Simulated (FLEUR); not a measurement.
# Magnetic state of MnAu2 from several starts, part 2 of 2

Does MnAu2 prefer parallel or opposed moments?

FLEUR MaX-R8.1; PBE; all-electron FLAPW, Dirac cores, scalar-relativistic bands.

So far, largest spin moment in the muffin-tin sphere (μB): step 2 (run 1 (ferro +)) 3.95; step 3 (order 2, typed as antiferro q=(1/2,1/2,1/2) +-) 4.04; step 5 (start 4: antiferro q=(0,0,1/2) +-) 4.02.

## 6. Start 5: no spin polarisation

Without spin polarisation no moment can form, so the difference from the other runs is what forming moments gains.

The k list default-1 (kpts.xml, not shown) is a Γ-centred 12×12×12 mesh.

Contents of inp.xml:

```
<?xml version="1.0" encoding="UTF-8" standalone="no"?>
<fleurInput fleurInputVersion="0.39">
   <comment>
      MnAu2
   </comment>
   <calculationSetup>
      <cutoffs Kmax="3.6" Gmax="10.8" GmaxXC="10.8" numbands="0"/>
      <scfLoop itmax="90" minDistance="0.00002" maxIterBroyd="15" imix="Anderson" alpha="0.05" precondParam="0.0" spinf="2.0" sdNocoIR="T"/>
      <coreElectrons ctail="T" frcor="F" kcrel="0" coretail_lmax="0"/>
      <xcFunctional name="pbe" relativisticCorrections="F"/>
      <magnetism jspins="1"/>
      <soc l_soc="F" theta="0.0" phi="0.0" spav="F"/>
      <expertModes spex="0" secvar="F"/>
      <geometryOptimization l_f="F" forcealpha="1.0" forcemix="BFGS" epsdisp="0.00001" epsforce="0.00001"/>
      <ldaU l_linMix="F" mixParam="0.05" spinf="1.0"/>
   </calculationSetup>
   <cell>
      <bzIntegration valenceElectrons="49.0" mode="hist" fermiSmearingEnergy="0.00183747">
         <kPointListSelection listName="default-1"/>
         <xi:include xmlns:xi="http://www.w3.org/2001/XInclude" href="kpts.xml"> </xi:include>
      </bzIntegration>
      <xi:include xmlns:xi="http://www.w3.org/2001/XInclude" href="sym.xml"> </xi:include>
      <bulkLattice scale="1.0">
         <bravaisMatrix>
            <row-1>   -3.2014188885534507     3.2014188885534507     8.2725733617102826</row-1>
            <row-2>    3.2014188885534507    -3.2014188885534507     8.2725733617102826</row-2>
            <row-3>    3.2014188885534507     3.2014188885534507    -8.2725733617102826</row-3>
         </bravaisMatrix>
      </bulkLattice>
   </cell>
   <atomSpecies>
      <species name="Manganese (Mn)" element="Mn" atomicNumber="25">
         <mtSphere radius="2.56" gridPoints="847" logIncrement="0.014"/>
         <atomicCutoffs lmax="10" lnonsphr="8"/>
         <electronConfig flipSpins="F">
            <coreConfig>(1s1/2) (2s1/2) (2p1/2) (2p3/2)</coreConfig>
            <valenceConfig>(3s1/2) (3p1/2) (3p3/2) (4s1/2) (3d3/2) (3d5/2)</valenceConfig>
            <stateOccupation state="(3d3/2)" spinUp="1.000000" spinDown="1.000000"/>
            <stateOccupation state="(3d5/2)" spinUp="1.500000" spinDown="1.500000"/>
         </electronConfig>
         <energyParameters s="4" p="4" d="3" f="4"/>
         <lo type="SCLO" l="0" n="3" eDeriv="0"/>
         <lo type="SCLO" l="1" n="3" eDeriv="0"/>
      </species>
      <species name="Gold (Au)" element="Au" atomicNumber="79">
         <mtSphere radius="2.56" gridPoints="847" logIncrement="0.016"/>
         <atomicCutoffs lmax="10" lnonsphr="8"/>
         <electronConfig flipSpins="F">
            <coreConfig>(1s1/2) (2s1/2) (2p1/2) (2p3/2) (3s1/2) (3p1/2) (3p3/2) (4s1/2) (3d3/2) (3d5/2) (4p1/2) (4p3/2) (5s1/2) (4d3/2) (4d5/2) (4f5/2) (4f7/2)</coreConfig>
            <valenceConfig>(5p1/2) (5p3/2) (6s1/2) (5d3/2) (5d5/2)</valenceConfig>
            <stateOccupation state="(6s1/2)" spinUp="0.500000" spinDown="0.500000"/>
         </electronConfig>
         <energyParameters s="6" p="6" d="5" f="5"/>
         <lo type="SCLO" l="1" n="5" eDeriv="0"/>
      </species>
   </atomSpecies>
   <atomGroups>
      <atomGroup species="Manganese (Mn)">
         <relPos label="                   1">.0000000000 .0000000000 .0000000000</relPos>
         <force calculate="T" relaxXYZ="TTT"/>
      </atomGroup>
      <atomGroup species="Gold (Au)">
         <relPos label="                   2">-.3396722200 -.3396722200 .0000000000</relPos>
         <relPos label="                   3">.3396722200 .3396722200 .0000000000</relPos>
         <force calculate="T" relaxXYZ="TTT"/>
      </atomGroup>
   </atomGroups>
   <output dos="F" band="F" slice="F">
      <bandDOS minEnergy="-.5*Htr" maxEnergy="0.5*Htr" sigma="0.015" storeEVData="T"/>
      <plotting iplot="0" polar="F">
         <plot TwoD="T" vec1="  1.0  0.0  0.0" vec2="  0.0  1.0  0.0" vec3="  0.0  0.0  1.0" zero="  0.0  0.0  0.0" file="plot"/>
      </plotting>
      <moessbauerParams electricFieldGradient="F" isomerShift="F" coreHyperfine="F" valenceHyperfine="F"/>
   </output>
</fleurInput>
```

Contents of crystal.txt:

```
MnAu2
&input film=F cartesian=F /
-1.69411791840  1.69411791840  4.37765729860
1.69411791840  -1.69411791840  4.37765729860
1.69411791840  1.69411791840  -4.37765729860
1.8897261246
1.0 1.0 1.0

3
25 0.00000000000  0.00000000000  0.00000000000
79 0.66032778000  0.66032778000  0.00000000000
79 0.33967222000  0.33967222000  0.00000000000

&kpt div1=12 div2=12 div3=12 gamma=T /
```

The run is started by

```console
$ OMP_NUM_THREADS=1 inpgen -f crystal.txt > inpgen.log  # inp.xml is then edited as shown
$ OMP_NUM_THREADS=1 mpirun -n 4 fleur_MPI > fleur.log
```

This step gave:

```yaml
free_energy: -1068167.7867 eV
program_s_band_gap_on_this_mesh_in_a_metal_only_a_level_spacing: 0.001424 eV
final_state: non-magnetic (no spin polarisation)
```

It lies 1985 meV a seeded atom over the first start.

## 7. The states side by side

Free energies are divided by the number of seeded atoms, so that cells of unlike size compare. Wavevectors q in the names are fractions of the primitive cell's reciprocal vectors.

Orders:

| start | final state | typed order kept | energy over the lowest (meV a seeded atom) | largest sphere moment (μB) | net moment (μB a primitive cell) | mesh matched |
| --- | --- | --- | --- | --- | --- | --- |
| ferro + | ferromagnetic | yes | 0 | 3.955 | 4.027 | yes |
| antiferro q=(1/2,1/2,1/2) +- | antiferromagnetic | yes | 86.08 | 4.04 | 0 | yes |
| antiferro q=(0,0,1/2) +- | antiferromagnetic | yes | 169.4 | 4.024 | 0 | yes |
| no spin polarisation | non-magnetic | - | 1985 | 0 | 0 | yes |

## 8. What came out

| Quantity | Value |
| --- | --- |
| lowest state found | ferromagnetic (typed ferro +) |
| largest site spin moment | 3.95 μB |
| next finished state | antiferromagnetic, 86.1 meV a seeded atom higher |
| energy gained by spin polarisation | 1985 meV a seeded atom |

**Reading.** The lowest state found is ferromagnetic, reached from the start ferro +, with moments up to 3.95 μB. The next finished state costs 86 meV a seeded atom. Forming the largest moments gains far more than ordering them, so they should outlast the ordering temperature. 1 start gave no converged result and is missing from the ranking; where cut off, the energy had nearly settled 140 meV a seeded atom over the lowest. This is the lowest of 4 finished starts, no proof of the ground state.

[Logs and program files are shortened in this print: banners, set-up blocks, solver, clock and traceback lines can be left out without a mark of their own.]

[Logs are printed without paths, hosts, clocks, repeated set-up lines and the standing remarks that a program may print on its own settings, such as how far it seeks lower states.]

[Hosts, paths, dates, database ids (printed as entryN), source tags and the programs' standing remarks are cut or masked in the printed files.]

[Where a cell is said to come from a database of computed structures, the database is the Materials Project.]
